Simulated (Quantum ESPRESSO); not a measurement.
**Projected density of states of magnetic GdCoC2**

Aim: the densities of states of GdCoC2 in the lowest state of several starts.

Method: PBE with U = 7.5 eV on Gd f (atomic projectors); plane waves with SSSP 1.3 efficiency PBE potentials, no spin-orbit coupling, in Quantum ESPRESSO 7.5.

### 1. Starting point

Symmetry: Amm2, No. 38, orthorhombic system. The conventional cell has a = 3.643 Å, b = 4.484 Å, c = 6.004 Å, α = 90.00°, β = 90.00°, γ = 90.00°. Gd has 8 C at 2.66 to 2.68 Å and 6 Co at 2.94 to 2.97 Å nearest. Co has 4 C at 1.93 to 1.97 Å and 6 Gd at 2.94 to 2.97 Å nearest. Nearest to C lie 1 C at 1.37 Å and 2 Co at 1.93 to 1.97 Å and 4 Gd at 2.66 to 2.68 Å. Farther neighbours are not listed.

The cell comes from Materials Project 2023-11-01, a database of computed structures, and need not be the stable phase.

### 2. Ground-state run

This state came out lowest in a comparison of starts that is told elsewhere.

pw.in reads:

```
&CONTROL
  calculation = 'scf'
  prefix = 'pwscf'
  outdir = './tmp'
  pseudo_dir = './pseudo'
  disk_io = 'low'
  tprnfor = .true.
  tstress = .true.
/
&SYSTEM
  ibrav = 0
  celldm(1) = 8
  nat = 4
  ntyp = 3
  ecutwfc = 50
  ecutrho = 400
  nbnd = 39
  occupations = 'smearing'
  smearing = 'fd'
  degauss = 0.00734986
  nspin = 2
  starting_magnetization(1) = 0.3889
  starting_magnetization(2) = 0.1176
  starting_magnetization(3) = 0
/
&ELECTRONS
  conv_thr = 8d-09
  electron_maxstep = 150
  mixing_beta = 0.3
/
ATOMIC_SPECIES
Gd    157.2500 Gd.paw.z_18.atompaw.wentzcovitch.v1.2.upf
Co     58.9332 Co_pbe_v1.2.uspp.F.UPF
C      12.0110 C.pbe-n-kjpaw_psl.1.0.0.UPF
CELL_PARAMETERS alat
   0.8605322812805    0.0000000000000    0.0000000000000
   0.0000000000000    0.5295701063861    0.7091079269262
   0.0000000000000   -0.5295701063861    0.7091079269262
ATOMIC_POSITIONS crystal
Gd      0.0000000000    0.0038847200    0.0038847200
Co      0.5000000000    0.3882841200    0.3882841200
C       0.5000000000    0.8496853800    0.5431332200
C       0.5000000000    0.5431332200    0.8496853800
K_POINTS automatic
8 8 8 0 0 0
HUBBARD {atomic}
U Gd-4f 7.5000
```

Command:

```bash
OMP_NUM_THREADS=1 mpirun -n 4 pw.x -nk 4 -in pw.in > pw.out
```

Output:

```text
Program PWSCF v.7.5 starts

     file Gd.paw.z_18.atompaw.wentzcovitch.v1.2.upf: wavefunction(s)  6S 0P 5D 0D 4F 0F renormalized
     file C.pbe-n-kjpaw_psl.1.0.0.UPF: wavefunction(s)  2S 2P renormalized
     Message from routine setup:
     using ibrav=0 with symmetry is DISCOURAGED, use correct ibrav instead

     K-points division:     npool     =       4
     Subspace diagonalization in iterative solution of the eigenvalue problem:

     bravais-lattice index     =            0
     lattice parameter (alat)  =       8.0000  a.u.
     unit-cell volume          =     330.9047 (a.u.)^3
     number of atoms/cell      =            4
     number of atomic types    =            3
     number of electrons       =        43.00
     number of Kohn-Sham states=           39
     kinetic-energy cutoff     =      50.0000  Ry
     charge density cutoff     =     400.0000  Ry
     scf convergence threshold =      8.0E-09
     mixing beta               =       0.3000
     number of iterations used =            8  plain     mixing
     Exchange-correlation= SLA  PW   PBX  PBC
                           (   1   4   3   4   0   0   0)
     Hubbard projectors: atomic
     Hubbard parameters of DFT+U (Dudarev formulation) in eV:
     U(Gd-4f) =  7.5000

     Internal variables: lda_plus_u =T, lda_plus_u_kind = 0

     Internal variables: orbital_resolved =F, hub_pot_fix =F, apply_U = F

     celldm(1)=   8.000000  celldm(2)=   0.000000  celldm(3)=   0.000000
     celldm(4)=   0.000000  celldm(5)=   0.000000  celldm(6)=   0.000000

     crystal axes: (cart. coord. in units of alat)
               a(1) = (   0.860532   0.000000   0.000000 )
               a(2) = (   0.000000   0.529570   0.709108 )
               a(3) = (   0.000000  -0.529570   0.709108 )

     reciprocal axes: (cart. coord. in units 2 pi/alat)
               b(1) = (  1.162071  0.000000 -0.000000 )
               b(2) = ( -0.000000  0.944162  0.705111 )
               b(3) = (  0.000000 -0.944162  0.705111 )

     PseudoPot. # 1 for Gd read from file:
     Gd.paw.z_18.atompaw.wentzcovitch.v1.2.upf
     Pseudo is Projector augmented-wave + core cor, Zval = 18.0

     PseudoPot. # 2 for Co read from file:
     Co_pbe_v1.2.uspp.F.UPF
     Pseudo is Ultrasoft + core correction, Zval = 17.0

     PseudoPot. # 3 for C  read from file:
     C.pbe-n-kjpaw_psl.1.0.0.UPF
     Pseudo is Projector augmented-wave + core cor, Zval =  4.0

     atomic species   valence    mass     pseudopotential
     Gd               18.00   157.25000     Gd( 1.00)
     Co               17.00    58.93320     Co( 1.00)
     C                 4.00    12.01100     C ( 1.00)

     Starting magnetic structure
     atomic species   magnetization
     Gd              0.389
     Co              0.118
     C               0.000

      4 Sym. Ops. (no inversion) found

   Cartesian axes

     site n.     atom                  positions (alat units)
         1        Gd     tau(   1) = (   0.0000000   0.0000000   0.0055094  )
         2        Co     tau(   2) = (   0.4302661  -0.0000000   0.5506707  )
         3        C      tau(   3) = (   0.4302661   0.1623409   0.9876587  )
         4        C      tau(   4) = (   0.4302661  -0.1623409   0.9876587  )

     number of k points=   105  Fermi-Dirac smearing, width (Ry)=  0.0073

     Number of k-points >= 100: set verbosity='high' to print them.

     Dense  grid:    44745 G-vectors     FFT dimensions: (  45,  45,  45)

     Smooth grid:    15801 G-vectors     FFT dimensions: (  32,  32,  32)

     Check: negative core charge=   -0.000012
     Generating pointlists ...
     new r_m :   0.2591 (alat units)  2.0728 (a.u.) for type    1
     new r_m :   0.1885 (alat units)  1.5083 (a.u.) for type    2
     new r_m :   0.1339 (alat units)  1.0714 (a.u.) for type    3

     Initial potential from superposition of free atoms

     starting charge      41.9947, renormalised to      43.0000

     STARTING HUBBARD OCCUPATIONS:

     =================== HUBBARD OCCUPATIONS ===================
     ------------------------ ATOM    1 ------------------------
     Tr[ns(  1)] (up, down, total) =   7.00000  0.00000  7.00000
     Atomic magnetic moment for atom   1 =   7.00000
     [... lines left out ...]
     Number of occupied Hubbard levels =    7.0000

     Atomic wfc used for Hubbard projectors are NOT orthogonalized

     Starting wfcs are   53 randomized atomic wfcs
     Checking if some PAW data can be deallocated...

     Self-consistent Calculation

     iteration #  1     ecut=    50.00 Ry     beta= 0.30
     Davidson diagonalization with overlap
     ethr =  1.00E-02,  avg # of iterations =  6.5

     =================== HUBBARD OCCUPATIONS ===================
     ------------------------ ATOM    1 ------------------------
     Tr[ns(  1)] (up, down, total) =   6.98116  0.03577  7.01693
     Atomic magnetic moment for atom   1 =   6.94538
     [... lines left out ...]
     Number of occupied Hubbard levels =    7.0169

     total energy              =   -1016.72442884 Ry
     estimated scf accuracy    <       7.43258488 Ry

     total magnetization       =     8.93 Bohr mag/cell
     absolute magnetization    =     9.17 Bohr mag/cell

     iteration #  2     ecut=    50.00 Ry     beta= 0.30
     Davidson diagonalization with overlap
     ethr =  1.00E-02,  avg # of iterations =  2.0

     total energy              =   -1018.84814100 Ry
     estimated scf accuracy    <      10.71525216 Ry

     total magnetization       =     7.01 Bohr mag/cell
     absolute magnetization    =     7.34 Bohr mag/cell

     [... further iterations left out ...]

     iteration # 16     ecut=    50.00 Ry     beta= 0.30
     Davidson diagonalization with overlap
     ethr =  2.48E-10,  avg # of iterations =  2.0

     total energy              =   -1019.44804169 Ry
     estimated scf accuracy    <       0.00000007 Ry

     total magnetization       =     7.02 Bohr mag/cell
     absolute magnetization    =     7.36 Bohr mag/cell

     iteration # 17     ecut=    50.00 Ry     beta= 0.30
     Davidson diagonalization with overlap
     ethr =  1.58E-10,  avg # of iterations =  2.0

     Magnetic moment per site  (integrated on atomic sphere of radius R)
     atom   1 (R=0.259)  charge= 14.8742  magn=  6.9932
     atom   2 (R=0.189)  charge= 14.2934  magn= -0.1205
     atom   3 (R=0.134)  charge=  1.4836  magn= -0.0109
     atom   4 (R=0.134)  charge=  1.4836  magn= -0.0109

     End of self-consistent calculation

     =================== HUBBARD OCCUPATIONS ===================
     ------------------------ ATOM    1 ------------------------
     Tr[ns(  1)] (up, down, total) =   7.00939  0.03921  7.04860
     Atomic magnetic moment for atom   1 =   6.97018
     [... lines left out ...]
     Number of occupied Hubbard levels =    7.0486

     Number of k-points >= 100: set verbosity='high' to print the bands.

     the Fermi energy is    15.4440 ev

!    total energy              =   -1019.44804175 Ry
     estimated scf accuracy    <          2.6E-09 Ry
     smearing contrib. (-TS)   =      -0.00391202 Ry
     internal energy E=F+TS    =   -1019.44412974 Ry

     The total energy is F=E-TS. E is the sum of the following terms:
     one-electron contribution =    -278.75443833 Ry
     hartree contribution      =     169.41572400 Ry
     xc contribution           =     -65.62707169 Ry
     ewald contribution        =    -366.54823767 Ry
     Hubbard energy            =       0.00814414 Ry
     one-center paw contrib.   =    -477.93825019 Ry

     total magnetization       =     7.02 Bohr mag/cell
     absolute magnetization    =     7.36 Bohr mag/cell

     convergence has been achieved in  17 iterations

     Forces acting on atoms (cartesian axes, Ry/au):

     atom    1 type  1   force =     0.00000000    0.00000000   -0.00087212
     atom    2 type  2   force =     0.00000000    0.00000000   -0.00428276
     atom    3 type  3   force =     0.00000000    0.00634010    0.00257744
     atom    4 type  3   force =     0.00000000   -0.00634010    0.00257744

     Total force =     0.010620     Total SCF correction =     0.000216

     Computing stress (Cartesian axis) and pressure

          total   stress  (Ry/bohr**3)                   (kbar)     P=       44.83
   0.00029214   0.00000000   0.00000000           42.98        0.00        0.00
   0.00000000   0.00034684   0.00000000            0.00       51.02        0.00
   0.00000000  -0.00000000   0.00027523            0.00       -0.00       40.49

=------------------------------------------------------------------------------=
   JOB DONE.
=------------------------------------------------------------------------------=
```

It took 97 s on 4 MPI ranks of Arm Neoverse V2, shared host; peak memory 1.1 GiB; 6.5 min of CPU time.

Spin moment in the atom's sphere by atom:

```
atom  spin moment in the atom's sphere (μB)
 Gd1                                   6.99
 Co2                                  -0.12
  C3                                  -0.01
  C4                                  -0.01
```

This step gave:

```
smearing term TS       : 0.05323 eV
pressure               : 4.483 GPa
magnetization          : 7.019 μB
absolute magnetization : 7.36 μB
final state            : ferromagnetic
```

The typed signs were not kept.

### 3. Projected density of states

projwfc.in reads:

```
&PROJWFC
  prefix = 'pwscf'
  outdir = './tmp'
  filpdos = 'pdos'
  ngauss = 0
  degauss = 0.01
  DeltaE = 0.05
  Emin = 6.44
  Emax = 20.44
/
```

Command:

```bash
OMP_NUM_THREADS=1 mpirun -n 4 projwfc.x -nk 4 -in projwfc.in > projwfc.out
```

Output:

```text
[banner, memory and clock lines left out]
Program PROJWFC v.7.5 starts

     [... lines left out ...]
     file Gd.paw.z_18.atompaw.wentzcovitch.v1.2.upf: wavefunction(s)  6S 0P 5D 0D 4F 0F renormalized
     file C.pbe-n-kjpaw_psl.1.0.0.UPF: wavefunction(s)  2S 2P renormalized

     IMPORTANT: XC functional enforced from input :
     Exchange-correlation= PBE
                           (   1   4   3   4   0   0   0)
     Any further DFT definition will be discarded
     Please, verify this is what you really want

     G-vector sticks info

     Check: negative core charge=   -0.000012

     Gaussian broadening (read from input): ngauss,degauss=   0    0.010000

     Calling projwave ....

  Problem Sizes
  natomwfc =           53
  nbnd     =           39
  nkstot   =          210
  npwx     =         1997
  nkb      =           66

     Atomic states used for projection
     (read from pseudopotential files):

     state #   1: atom   1 (Gd ), wfc  1 (l=0 m= 1)
     state #   2: atom   1 (Gd ), wfc  2 (l=0 m= 1)
     state #   3: atom   1 (Gd ), wfc  3 (l=1 m= 1)
     state #   4: atom   1 (Gd ), wfc  3 (l=1 m= 2)
     state #   5: atom   1 (Gd ), wfc  3 (l=1 m= 3)
     state #   6: atom   1 (Gd ), wfc  4 (l=1 m= 1)
     state #   7: atom   1 (Gd ), wfc  4 (l=1 m= 2)
     state #   8: atom   1 (Gd ), wfc  4 (l=1 m= 3)
     state #   9: atom   1 (Gd ), wfc  5 (l=2 m= 1)
     state #  10: atom   1 (Gd ), wfc  5 (l=2 m= 2)
     state #  11: atom   1 (Gd ), wfc  5 (l=2 m= 3)
     state #  12: atom   1 (Gd ), wfc  5 (l=2 m= 4)
     state #  13: atom   1 (Gd ), wfc  5 (l=2 m= 5)
     state #  14: atom   1 (Gd ), wfc  6 (l=2 m= 1)
     state #  15: atom   1 (Gd ), wfc  6 (l=2 m= 2)
     state #  16: atom   1 (Gd ), wfc  6 (l=2 m= 3)
     state #  17: atom   1 (Gd ), wfc  6 (l=2 m= 4)
     state #  18: atom   1 (Gd ), wfc  6 (l=2 m= 5)
     state #  19: atom   1 (Gd ), wfc  7 (l=3 m= 1)
     state #  20: atom   1 (Gd ), wfc  7 (l=3 m= 2)
     state #  21: atom   1 (Gd ), wfc  7 (l=3 m= 3)
     state #  22: atom   1 (Gd ), wfc  7 (l=3 m= 4)
     state #  23: atom   1 (Gd ), wfc  7 (l=3 m= 5)
     state #  24: atom   1 (Gd ), wfc  7 (l=3 m= 6)
     state #  25: atom   1 (Gd ), wfc  7 (l=3 m= 7)
     state #  26: atom   1 (Gd ), wfc  8 (l=3 m= 1)
     state #  27: atom   1 (Gd ), wfc  8 (l=3 m= 2)
     state #  28: atom   1 (Gd ), wfc  8 (l=3 m= 3)
     state #  29: atom   1 (Gd ), wfc  8 (l=3 m= 4)
     state #  30: atom   1 (Gd ), wfc  8 (l=3 m= 5)
     state #  31: atom   1 (Gd ), wfc  8 (l=3 m= 6)
     state #  32: atom   1 (Gd ), wfc  8 (l=3 m= 7)
     state #  33: atom   2 (Co ), wfc  1 (l=0 m= 1)
     state #  34: atom   2 (Co ), wfc  2 (l=1 m= 1)
     state #  35: atom   2 (Co ), wfc  2 (l=1 m= 2)
     state #  36: atom   2 (Co ), wfc  2 (l=1 m= 3)
     state #  37: atom   2 (Co ), wfc  3 (l=2 m= 1)
     state #  38: atom   2 (Co ), wfc  3 (l=2 m= 2)
     state #  39: atom   2 (Co ), wfc  3 (l=2 m= 3)
     state #  40: atom   2 (Co ), wfc  3 (l=2 m= 4)
     state #  41: atom   2 (Co ), wfc  3 (l=2 m= 5)
     state #  42: atom   2 (Co ), wfc  4 (l=0 m= 1)
     state #  43: atom   2 (Co ), wfc  5 (l=1 m= 1)
     state #  44: atom   2 (Co ), wfc  5 (l=1 m= 2)
     state #  45: atom   2 (Co ), wfc  5 (l=1 m= 3)
     state #  46: atom   3 (C  ), wfc  1 (l=0 m= 1)
     state #  47: atom   3 (C  ), wfc  2 (l=1 m= 1)
     state #  48: atom   3 (C  ), wfc  2 (l=1 m= 2)
     state #  49: atom   3 (C  ), wfc  2 (l=1 m= 3)
     state #  50: atom   4 (C  ), wfc  1 (l=0 m= 1)
     state #  51: atom   4 (C  ), wfc  2 (l=1 m= 1)
     state #  52: atom   4 (C  ), wfc  2 (l=1 m= 2)
     state #  53: atom   4 (C  ), wfc  2 (l=1 m= 3)

 [... projections of the bands left out ...]

Lowdin Charges:

     Atom #   1: total charge =  17.8313, s =  2.1493, p =  5.9766, d =  2.2556, f =  7.4497
                 spin up      =  12.4937, s =  1.0814,
                 spin up      =  12.4937, p =  2.9993, pz=  1.0100, px=  1.0033, py=  0.9861,
                 spin up      =  12.4937, d =  1.2417, dz2=  0.2430, dxz=  0.2719, dyz=  0.2388, dx2-y2=  0.1910, dxy=  0.2970,
                 spin up      =  12.4937, f =  7.1712, fz3=  1.0176, fxz2=  1.0333, fyz2=  1.0248, fzx2-zy2=  1.0232, fxyz=  1.0214, fx3-3xy2=  1.0297, f3yx2-y3=  1.0213,
                 spin down    =   5.3376, s =  1.0679,
                 spin down    =   5.3376, p =  2.9773, pz=  1.0025, px=  0.9971, py=  0.9777,
                 spin down    =   5.3376, d =  1.0139, dz2=  0.1933, dxz=  0.2271, dyz=  0.1909, dx2-y2=  0.1520, dxy=  0.2505,
                 spin down    =   5.3376, f =  0.2786, fz3=  0.0319, fxz2=  0.0484, fyz2=  0.0347, fzx2-zy2=  0.0341, fxyz=  0.0469, fx3-3xy2=  0.0413, f3yx2-y3=  0.0412,
                 polarization =   7.1560, s =  0.0135, p =  0.0221, d =  0.2279, f =  6.8926
     Atom #   2: total charge =  17.1787, s =  2.3596, p =  7.2290, d =  7.5902, f =  0.0000
                 spin up      =   8.5349, s =  1.1779,
                 spin up      =   8.5349, p =  3.6239, pz=  1.2112, px=  1.1702, py=  1.2425,
                 spin up      =   8.5349, d =  3.7332, dz2=  0.7678, dxz=  0.7908, dyz=  0.6237, dx2-y2=  0.7910, dxy=  0.7598,
                 spin up      =   8.5349, f =  0.0000, fz3=  0.0000, fxz2=  0.0000, fyz2=  0.0000, fzx2-zy2=  0.0000, fxyz=  0.0000, fx3-3xy2=  0.0000, f3yx2-y3=  0.0000,
                 spin down    =   8.6438, s =  1.1818,
                 spin down    =   8.6438, p =  3.6051, pz=  1.2119, px=  1.1497, py=  1.2435,
                 spin down    =   8.6438, d =  3.8570, dz2=  0.7962, dxz=  0.8158, dyz=  0.6398, dx2-y2=  0.8197, dxy=  0.7854,
                 spin down    =   8.6438, f =  0.0000, fz3=  0.0000, fxz2=  0.0000, fyz2=  0.0000, fzx2-zy2=  0.0000, fxyz=  0.0000, fx3-3xy2=  0.0000, f3yx2-y3=  0.0000,
                 polarization =  -0.1089, s = -0.0039, p =  0.0188, d = -0.1238, f =  0.0000
     Atom #   3: total charge =   3.9653, s =  0.9725, p =  2.9929, d =  0.0000, f =  0.0000
                 spin up      =   1.9751, s =  0.4835,
                 spin up      =   1.9751, p =  1.4916, pz=  0.4915, px=  0.4707, py=  0.5293,
                 spin up      =   1.9751, d =  0.0000, dz2=  0.0000, dxz=  0.0000, dyz=  0.0000, dx2-y2=  0.0000, dxy=  0.0000,
                 spin up      =   1.9751, f =  0.0000, fz3=  0.0000, fxz2=  0.0000, fyz2=  0.0000, fzx2-zy2=  0.0000, fxyz=  0.0000, fx3-3xy2=  0.0000, f3yx2-y3=  0.0000,
                 spin down    =   1.9902, s =  0.4890,
                 spin down    =   1.9902, p =  1.5013, pz=  0.4980, px=  0.4697, py=  0.5335,
                 spin down    =   1.9902, d =  0.0000, dz2=  0.0000, dxz=  0.0000, dyz=  0.0000, dx2-y2=  0.0000, dxy=  0.0000,
                 spin down    =   1.9902, f =  0.0000, fz3=  0.0000, fxz2=  0.0000, fyz2=  0.0000, fzx2-zy2=  0.0000, fxyz=  0.0000, fx3-3xy2=  0.0000, f3yx2-y3=  0.0000,
                 polarization =  -0.0151, s = -0.0055, p = -0.0097, d =  0.0000, f =  0.0000
     Atom #   4: total charge =   3.9653, s =  0.9725, p =  2.9929, d =  0.0000, f =  0.0000
                 spin up      =   1.9751, s =  0.4835,
                 spin up      =   1.9751, p =  1.4916, pz=  0.4915, px=  0.4707, py=  0.5293,
                 spin up      =   1.9751, d =  0.0000, dz2=  0.0000, dxz=  0.0000, dyz=  0.0000, dx2-y2=  0.0000, dxy=  0.0000,
                 spin up      =   1.9751, f =  0.0000, fz3=  0.0000, fxz2=  0.0000, fyz2=  0.0000, fzx2-zy2=  0.0000, fxyz=  0.0000, fx3-3xy2=  0.0000, f3yx2-y3=  0.0000,
                 spin down    =   1.9902, s =  0.4890,
                 spin down    =   1.9902, p =  1.5013, pz=  0.4980, px=  0.4697, py=  0.5335,
                 spin down    =   1.9902, d =  0.0000, dz2=  0.0000, dxz=  0.0000, dyz=  0.0000, dx2-y2=  0.0000, dxy=  0.0000,
                 spin down    =   1.9902, f =  0.0000, fz3=  0.0000, fxz2=  0.0000, fyz2=  0.0000, fzx2-zy2=  0.0000, fxyz=  0.0000, fx3-3xy2=  0.0000, f3yx2-y3=  0.0000,
                 polarization =  -0.0151, s = -0.0055, p = -0.0097, d =  0.0000, f =  0.0000
     Spilling Parameter:   0.0014
```

Wall time 4.7 s (4 MPI ranks); peak memory 0.36 GiB.

The density of states has structure finer than the step of the table below, so its rows give means over 1 eV, whole bins alone (the curve runs from -9.00 to 5.05 eV). Peaks (eV: height): up -8.4: 23.3; down -2.1: 2.9, 4.4: 16.6; Gd1 f up -8.4: 22.7; Gd1 f down 4.4: 15.5; Co2 d up -2.1: 1.59, -1.5: 1.58, -1.0: 1.74, -0.5: 1.3.

Gaussian broadening of 0.136 eV on the SCF mesh. Table of density of states by energy, zero at the Fermi level; means over each step; 7 of 8 lines; values in states/eV/cell:

```
energy (eV)     up   down  Gd1 f up  Gd1 f down  Co2 d up  Co2 d down  C3 p up
         -8   5.99  0.785      5.43     0.00363    0.0338      0.0701   0.0729
         -7  0.356  0.204    0.0479      7.2e-4    0.0302      0.0162   0.0628
         -6  0.720  0.653    0.0108     0.00168    0.0814      0.0823    0.207
         -5   1.54   1.56    0.0116     0.00572     0.241       0.258    0.449
         -4  0.583  0.623   0.00500     0.00431    0.0748      0.0805    0.175
         -3  0.669  0.549   0.00108     0.00290     0.301       0.279   0.0777
         -2   1.96   2.16   0.00220      0.0116      1.17        1.36    0.151
         -1   1.76   1.80    9.5e-4     0.00945      1.34        1.37   0.0627
          0   1.01  0.783    4.6e-4     0.00825     0.599       0.440   0.0731
          1  0.604  0.627    2.2e-4     0.00884     0.206       0.197   0.0472
          2   1.00  0.859    3.6e-4      0.0441     0.256       0.222    0.113
          3  0.883   1.01    1.7e-4       0.117     0.171       0.188   0.0908
          4   1.04   4.66    1.9e-4        3.98     0.108      0.0775   0.0959
```

### 4. Results

```
state                      : ferromagnetic
largest moment in a sphere : 6.99 μB
```

What this shows: The density of states (up) has its highest peak at -8.40 eV. These are Kohn–Sham states without spin–orbit coupling, on the mesh of the self-consistent run. The 4f shell is half filled, so the spin-only picture is fair. Energies are free energies at an electronic temperature of 1160 K, which lowers moments and differences where the moments are itinerant.

[Logs and program files are shortened in this print: banners, set-up blocks, solver, clock and traceback lines can be left out without a mark of their own.]

[Logs are printed without paths, hosts, clocks, repeated set-up lines and the standing remarks that a program may print on its own settings, such as how far it seeks lower states.]

[Hosts, paths, dates, database ids (printed as entryN), source tags and the programs' standing remarks are cut or masked in the printed files.]

[Where a cell is said to come from a database of computed structures, the database is the Materials Project.]
